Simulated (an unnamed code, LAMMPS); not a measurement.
# Gaps and forces of liquid HfO2 at 3173 K (129 atoms) up the ladder of functionals

Wanted: a ladder of functionals for liquid HfO2 at 3173 K (129 atoms) at one geometry.

Program: the unnamed code. Level of theory: Kohn-Sham DFT, PBE, PAW (set soft_2), plane waves. Results are calculated unless marked as measured.

Measured values to set the calculation against. A levitated bead of pure HfO2 was melted with a laser at 3173 K and the Hf-O distance was read from the X-ray pair distribution function (“The Structure of Liquid and Amorphous Hafnia”, 2017, PMC5706237): nearest Hf–O distance 2.05 Å at 3173 K; nearest Hf–Hf distance 3.67 Å at 3173 K; number of O about Hf 7 at 3173 K (by X-ray diffraction, two-Gaussian fit to T_X(r)).

## 1. Starting point

The cell holds 129 atoms: 43 Hf and 86 O. Its edges and angles: a = 12.261 Å, b = 12.261 Å, c = 12.261 Å, α = 90.0°, β = 90.0°, γ = 90.0°. 129 atoms (43 Zr, 86 O) placed at random at 4.77 g/cm³, melted at 4500 K for 20 ps at fixed volume with the Morse and Coulomb pair potential with partial charges (Pedone, Malavasi, Menziani, Cormack and Segre, J. Phys. Chem. B 110, 11780 (2006)). Snapshot at the end of a hold of 20 ps at 3173 K and fixed volume. Then Zr was replaced by Hf (the potential has no terms for the new elements, so the cell is a start for a DFT relaxation).

Before any run, some limits are plain. The starting topology of bonds comes from the classical model, and needn't be the one that DFT or experiment would give. Sampling is at Γ alone, for a cell whose shortest periodic width is 12 Å. The levels lack spin–orbit coupling, which is large for the heavy elements here.

## 2. How the cell was made

A classical potential supplies the starting structure, since it reaches far longer times than DFT.

This step: classical MD, Morse and Coulomb pair potential with partial charges (Pedone, Malavasi, Menziani, Cormack and Segre, J. Phys. Chem. B 110, 11780 (2006)) (LAMMPS 22 Jul 2025 - Update 4).

Input file in.lmp:

```
# melt-quench of Zr43O86
units metal
atom_style charge
boundary p p p
region box block 0 12.2605 0 12.2605 0 12.2605
create_box 2 box
mass 1 91.2240   # Zr
mass 2 15.9990   # O
create_atoms 1 random 43 32367 NULL overlap 1.5 maxtry 2000
create_atoms 2 random 86 32374 NULL overlap 1.5 maxtry 2000
pair_style hybrid/overlay pedone 5.5 coul/long 8.0
pair_coeff * * coul/long
pair_coeff 1 2 pedone 0.206237 2.479675 2.436997 1   # Zr-O
pair_coeff 2 2 pedone 0.042395 1.379316 3.618701 22   # O-O
set type 1 charge 2.4
set type 2 charge -1.2
kspace_style pppm 1.0e-4
neigh_modify delay 0 every 1 check yes
thermo_style custom step time temp pe press density
thermo_modify norm yes
timestep 0.002
thermo 100
min_style cg
minimize 1e-4 1e-4 200 2000
reset_timestep 0
velocity all create 4500 32368 mom yes dist gaussian
fix lim all nve/limit 0.05
fix lan all langevin 4500 4500 0.2 32369 zero yes
thermo 500
run 1000 post no
unfix lim
unfix lan
thermo 1666
fix md all nvt temp 4500 4500 0.2
run 10000 post no
unfix md
thermo 1666
fix md all nvt temp 4500 3173 0.2
run 5000 post no
unfix md
compute msd all msd com yes
thermo 2500
fix md all nvt temp 3173 3173 0.2
run 10000 post no
print "== T3173: mean square displacement over the hold $(c_msd[4]:%.2f) A^2"
unfix md
uncompute msd
write_dump all custom T3173.dump id type xs ys zs modify sort id
```

Launch:

```sh
$ lmp -in in.lmp -log none -nocite
```

Numbers of over 12 decimals in the logs are rounded to 6 here.

What it wrote:

```text
LAMMPS (22 Jul 2025 - Update 4)
Created orthogonal box = (0 0 0) to (12.2605 12.2605 12.2605)
Created 43 atoms
Created 86 atoms
PPPM initialization ...
  G vector (1/distance) = 0.39195022
  grid = 15 15 15
  estimated relative force accuracy = 4.0879909e-05
   Step          Time           Temp          PotEng         Press         Density
         0   0              0             -2.1399211      1134659        4.7739869
        82   0.164          0             -14.994735     -26941.105      4.7739869
Minimization stats:
  Stopping criterion = energy tolerance
  Energy initial, next-to-last, final =
     -2.13992108314599   -14.993361140038  -14.9947345476445
  Force two-norm initial, final = 385.82188 2.4683633
  Iterations, force evaluations = 82 107
   Step          Time           Temp          PotEng         Press         Density
[... 8 lines left out ...]
      4998   9.996          4156.8516     -14.469507      17989.648      4.7739869
      6664   13.328         4480.2089     -14.4242        17986.362      4.7739869
      8330   16.66          4430.927      -14.334046      60311.623      4.7739869
      9996   19.992         4750.4404     -14.450231      68824.863      4.7739869
[... 1 line left out ...]
   Step          Time           Temp          PotEng         Press         Density
[... 5 lines left out ...]
   Step          Time           Temp          PotEng         Press         Density
[... 2 lines left out ...]
     20000   40             3350.129      -14.674149      4549.6261      4.7739869
     22500   45             3611.486      -14.563167     -5613.0888      4.7739869
     25000   50             2912.8082     -14.611116     -14335.803      4.7739869
     26000   52             2995.5918     -14.693945     -1049.8144      4.7739869
== T3173: mean square displacement over the hold 34.09 A^2
```

## 3. Plane-wave single point

The first run fixes the reference, at a cutoff of 420 eV.

Input file input.yaml:

```yaml
crystal:
  lattice:
    - [12.2605, 0.0, 0.0]
    - [0.0, 12.2605, 0.0]
    - [0.0, 0.0, 12.2605]
  atoms:
    - { symbol: Hf, position: [0.2232, 0.04403, 0.95564] }
    - { symbol: Hf, position: [0.77941, 0.00183, 0.04293] }
    - { symbol: Hf, position: [0.0466, 0.16772, 0.08012] }
    - { symbol: Hf, position: [0.37264, 0.41479, 0.15688] }
    - { symbol: Hf, position: [0.20918, 0.34344, 0.65773] }
    - { symbol: Hf, position: [0.40713, 0.16528, 0.25952] }
    - { symbol: Hf, position: [0.84973, 0.70416, 0.89813] }
    - { symbol: Hf, position: [0.52526, 0.65665, 0.23338] }
    - { symbol: Hf, position: [0.77295, 0.14164, 0.5895] }
    - { symbol: Hf, position: [0.896, 0.94027, 0.78451] }
    - { symbol: Hf, position: [0.03763, 0.47214, 0.79228] }
    - { symbol: Hf, position: [0.19687, 0.95107, 0.64616] }
    - { symbol: Hf, position: [0.52455, 0.14393, 0.79023] }
    - { symbol: Hf, position: [0.14111, 0.36407, 0.3295] }
    - { symbol: Hf, position: [0.18579, 0.03065, 0.34577] }
    - { symbol: Hf, position: [0.30373, 0.68013, 0.49706] }
    - { symbol: Hf, position: [0.41046, 0.16991, 0.54958] }
    - { symbol: Hf, position: [0.61388, 0.56489, 0.95581] }
    - { symbol: Hf, position: [0.79736, 0.7715, 0.52165] }
    - { symbol: Hf, position: [0.60157, 0.28711, 0.07331] }
    - { symbol: Hf, position: [0.31153, 0.78534, 0.15026] }
    - { symbol: Hf, position: [0.6085, 0.36046, 0.78479] }
    - { symbol: Hf, position: [0.49584, 0.01332, 0.03403] }
    - { symbol: Hf, position: [0.40475, 0.40254, 0.43596] }
    - { symbol: Hf, position: [0.8701, 0.37586, 0.26939] }
    - { symbol: Hf, position: [0.02753, 0.80801, 0.38685] }
    - { symbol: Hf, position: [0.32688, 0.59664, 0.8227] }
    - { symbol: Hf, position: [0.64028, 0.29376, 0.36054] }
    - { symbol: Hf, position: [0.5522, 0.61768, 0.5985] }
    - { symbol: Hf, position: [0.88248, 0.24613, 0.79525] }
    - { symbol: Hf, position: [0.60546, 0.91225, 0.30731] }
    - { symbol: Hf, position: [0.85598, 0.41066, 0.99718] }
    [... 91 atom lines left out ...]
    - { symbol: O, position: [0.21674, 0.4784, 0.75005] }
    - { symbol: O, position: [0.16872, 0.49427, 0.21481] }
    - { symbol: O, position: [0.31236, 0.32792, 0.28915] }
    - { symbol: O, position: [0.31686, 0.11684, 0.40416] }
    - { symbol: O, position: [0.94338, 0.26381, 0.97322] }
    - { symbol: O, position: [0.52519, 0.27231, 0.89842] }
kpoints:
  mp_grid: { grid: [1, 1, 1] }
hamiltonian:
  xc: pbe
scf:
  occupations: { method: fermi_dirac, width: 0.273 }
output:
  forces: true
  stress: true
  populations: true
  dos:
    method: { smearing: { sigma: 0.08 } }
    de: 0.1
    projected: { site_lists: { Hf: [Hf], O: [O] } }
  eigenvalues: true
  write_density: true
  write_potential: true
  volumetric_format: npy
```

Launch:

```sh
$ dft run input.yaml --threads 6 --pin off --max-ram 102400MiB --backend cuda --events-out ev --progress --plain --runs-dir out
```

What it wrote:

```text
band count auto-derived: 1038 (N_el = 1634.0; filled up to band 817; 981 by the electrons, moments and atoms)
Engine: dft, x86_64-unknown-linux-gnu
Pseudopotentials: kind: paw
Pseudopotential: Hf, paw, valence charge 26, recommended cutoff 420 eV (normal), Hf.paw
Pseudopotential: O, paw, valence charge 6, recommended cutoff 420 eV (normal), O.paw
[... 5 lines on functional and potentials left out ...]
device memory: the entry about to start is reckoned to put 6.7 GiB on a device that reports 54.8 GiB free
GPU FFT provider: cuFFT
GPU libraries: cuBLAS 13.8.2, cuFFT 12.4.0, cuSOLVER 12.3.4
Crystal: 129 atoms, lattice volume = 1842.997 Å³
Basis set: ecut = 420 eV, 36041 PW (Γ), exchange–correlation on 180×180×180 points (8 copies of the dense FFT grid, shifted against one another)
Bands: 1038, of which v1, the nominal top of the filled ones, is band 817 counted from 1 (816 counted from 0)
Symmetry: 1 space group operations
Space group: P1 (ITA 1), of the structure as read, at distance tolerance 1.2e-4 Å
k-points: 1
[... 5 lines on functional and potentials left out ...]
Initial density: superposition of atomic densities (neutral atoms: chi_scale 0, normalization atom), corrected by the library's trained network
Initial wavefunctions: pseudopotential atomic-orbital guess
GPU buffer pool allocated for 729000 grid points (all kernels)
GPU transforms: local potential and band sums: pruned to the plane-wave sphere, on 81×81×81
Functional: x = pbe(κ = 0.804, μ = 0.219515), c = pbe(β = 0.066725)
SCF iter   1: F=—  HF=-724979.932775 eV  |F-HF|=—  |Δ(HF+E_count)|=         —  Δρ=5.17e-3  dr2=5.73e-1  ethr=1.77e-3  ⟨swp⟩=5.0  Hψ=3196  notcnv=0
preconditioner: auto → Resta (q_TF=auto, 2.674 Å⁻¹)  ε∞=4.6  [insulator: Δε(μ)=1.511 eV  Ē_g=17.814 eV  σ=0.273 eV  W_gap=0.88  n_scr=618 (ndim 8)  ℏωp=34.0 eV  f_vac=0.137  D(μ)=2.66/eV (n_scr^D=0)  ε∞_Penn≈4.6]
SCF iter   2: F=—  HF=-724979.865000 eV  |F-HF|=—  |Δ(HF+E_count)|=   6.78e-2  Δρ=2.78e-3  dr2=1.11e-1  ethr=3.51e-5  ⟨swp⟩=2.0  Hψ=1817  notcnv=0
SCF iter   3: F=—  HF=-724979.867032 eV  |F-HF|=—  |Δ(HF+E_count)|=   2.03e-3  Δρ=1.33e-3  dr2=4.17e-2  ethr=6.82e-6  ⟨swp⟩=2.0  Hψ=1619  notcnv=0
SCF iter   4: F=—  HF=-724979.875792 eV  |F-HF|=—  |Δ(HF+E_count)|=   8.76e-3  Δρ=6.58e-4  dr2=9.22e-3  ethr=2.55e-6  ⟨swp⟩=2.0  Hψ=1606  notcnv=0
SCF iter   5: F=—  HF=-724979.858322 eV  |F-HF|=—  |Δ(HF+E_count)|=   1.75e-2  Δρ=3.13e-4  dr2=2.10e-3  ethr=5.64e-7  ⟨swp⟩=2.0  Hψ=1619  notcnv=0
SCF iter   6: F=—  HF=-724979.858585 eV  |F-HF|=—  |Δ(HF+E_count)|=   2.63e-4  Δρ=1.74e-4  dr2=6.14e-4  ethr=1.29e-7  ⟨swp⟩=2.0  Hψ=1606  notcnv=0
SCF iter   7: F=—  HF=-724979.858614 eV  |F-HF|=—  |Δ(HF+E_count)|=   2.88e-5  Δρ=5.85e-5  dr2=7.43e-5  ethr=3.76e-8  ⟨swp⟩=2.0  Hψ=1637  notcnv=0
SCF iter   8: F=—  HF=-724979.874818 eV  |F-HF|=—  |Δ(HF+E_count)|=   1.62e-2  Δρ=3.76e-5  dr2=2.96e-5  ethr=4.55e-9  ⟨swp⟩=2.0  Hψ=1890  notcnv=0
SCF iter   9: F=—  HF=-724979.874826 eV  |F-HF|=—  |Δ(HF+E_count)|=   8.14e-6  Δρ=1.42e-5  dr2=4.80e-6  ethr=1.81e-9  ⟨swp⟩=2.0  Hψ=1860  notcnv=0
SCF iter  10: F=—  HF=-724979.874829 eV  |F-HF|=—  |Δ(HF+E_count)|=   3.39e-6  Δρ=8.23e-6  dr2=1.49e-6  ethr=2.94e-10  ⟨swp⟩=2.0  Hψ=1660  notcnv=0
SCF iter  11: F=—  HF=-724979.874830 eV  |F-HF|=—  |Δ(HF+E_count)|=   5.64e-7  Δρ=4.78e-6  dr2=5.07e-7  ethr=9.11e-11  ⟨swp⟩=2.0  Hψ=1893  notcnv=0
SCF iter  12: F=—  HF=-724979.874830 eV  |F-HF|=—  |Δ(HF+E_count)|=   2.09e-7  Δρ=2.22e-6  dr2=1.21e-7  ethr=3.10e-11  ⟨swp⟩=2.0  Hψ=1861  notcnv=0
SCF iter  13: F=-724979.874830 eV  HF=-724979.874830 eV  |F-HF|=3.47e-8  |Δ(HF+E_count)|=   6.45e-8  Δρ=1.86e-6  dr2=6.91e-8  ethr=6.12e-12  ⟨swp⟩=13.0  Hψ=7370  notcnv=0
SCF 1 converged in 13 iterations: F = -724979.874830 eV  dr2 = 6.91e-8
  greatest PAW one-centre occupation: 0.999 electrons in one spin orbital (limit 2), on the Hf atom at site 14 (counted from 0), in its partial waves of l = 0
SCF converged after 13 iterations
Free energy (F): -724979.874830 eV
Harris-Foulkes:  -724979.874830 eV  (|F-HF|=3.47e-8)
Internal energy: -724978.836381 eV  (E = F + TS)
E sigma→0 (E₀):  -724979.355605 eV
Entropy (-TS):   -1.038450 eV (-8.050 meV/atom)
Fermi energy:    12.341423 eV
--- Per-component energies (eV) ---
  E_band       = -6384.230511
  E_kinetic    = 32892.611897
  E_local      = -309093.519706  (includes V_loc(G=0)·N_el)
  E_nonlocal   = -49350.512623
  E_hartree    = 140136.663414
  E_xc         = -19148.867960
  E_vxc        = -19410.922934  (∫ρ·V_xc dr)
  E_paw        = -311402.473251  (= ΣΔE_a)
  E_vpaw       = 58304.572732  (= ΣTr[D̂ρ^β])
  E_aug_tail   = 0.209740  (compensation charges beyond the density's cutoff)
  E_ewald      = -209012.947892
  E_smearing   = -1.038450  (= −TS)
  E_closure    = -0.000000  (closes the sum)
  Σ components = -724979.874830   (vs F -724979.874830, Δ=0.00e0)
--- Forces (eV/Å), atoms counted from 1 ---
  atom   1  Hf    -0.56363102    -2.65723452    -1.76509472
  atom   2  Hf     0.52493374     0.18147533     0.63854457
  atom   3  Hf    -2.30161417     0.66251045     1.67364821
  atom   4  Hf    -0.31643772     4.42150212     0.05014908
  atom   5  Hf     0.90706561     0.44418698     1.14862487
  atom   6  Hf    -3.07789876    -0.68452259     1.22060990
  atom   7  Hf     1.25962533     0.86229224     0.30643858
  atom   8  Hf    -0.04408081    -1.47901659     1.20112363
  atom   9  Hf    -2.04395438     0.77555984    -3.96423258
  atom  10  Hf    -0.16437817    -1.82806354    -1.09785467
  atom  11  Hf    -0.07433927     1.43158219     0.74850238
  atom  12  Hf     0.37982829     1.39912916    -0.25796665
  atom  13  Hf     0.09324447    -2.60075133    -0.86447709
  atom  14  Hf    -0.65660198    -1.93497918     0.61868466
[...]
atom 128  O     -0.94623179    -0.18889534    -0.46183124
  atom 129  O     -0.79903970    -1.11159459     1.42190051
  max |Σ_I F_I| component: 1.75e-4 eV/Å
--- Stress (GPa, compression-positive) ---
      -11.470399      -0.726033      -0.588134
       -0.726033      -8.024665      -0.603756
       -0.588134      -0.603756      -8.577046
  P = ⅓ Tr σ = -9.3574 GPa (-93.574 kbar)
--- Band table (eV) ---
  k-point 0: bands = ["-51.7850", "-51.7047", "-51.6566", "-51.6301", [... 1022 levels ...], "19.3157", "19.3453", "19.3909", "19.4425", "19.4723", "19.5399", "19.5831", "19.6410", "19.6649", "19.7439", "19.7659", "19.7954"]
--- Löwdin populations: 129 sites ---
  site symbol       q [e]
     0     Hf     24.5908
     1     Hf     24.4603
     2     Hf     24.4479
[...]
128      O      6.6478
  spilling = 0.002912 (of n_electrons = 1634.000000)
```

It took 6.2 s on 1 × NVIDIA H100 80GB HBM3 with 6 threads of AMD EPYC 7R13 (Zen 3), shared host; peak memory 1.4 GiB.

That memory is the host's; the program planned up to 6.7 GiB on the GPU.

Numbers from this run:

- free energy: -724979.8748 eV
- free energy per atom: -5619.9990 eV/atom
- SCF cycles: 13
- pressure: -9.357 GPa
- r.m.s. force component: 1.403 eV/Å
- longest force: 6.029 eV/Å
- Fermi energy: 12.34 eV
- gap (highest filled to lowest empty level): 1.536 eV
- levels partly filled by over 2 per cent: 5
- spilling of the projection: 0.002912

The r.m.s. force component of 1.4 eV/Å and the pressure of -9.4 GPa set the scale for the differences below.

(Continued in part 2 of 4.)

[Logs are printed without paths, hosts, clocks, repeated set-up lines and the standing remarks that a program may print on its own settings, such as how far it seeks lower states.]

[Hosts, paths, dates, database ids (printed as entryN), source tags and the programs' standing remarks are cut or masked in the printed files.]
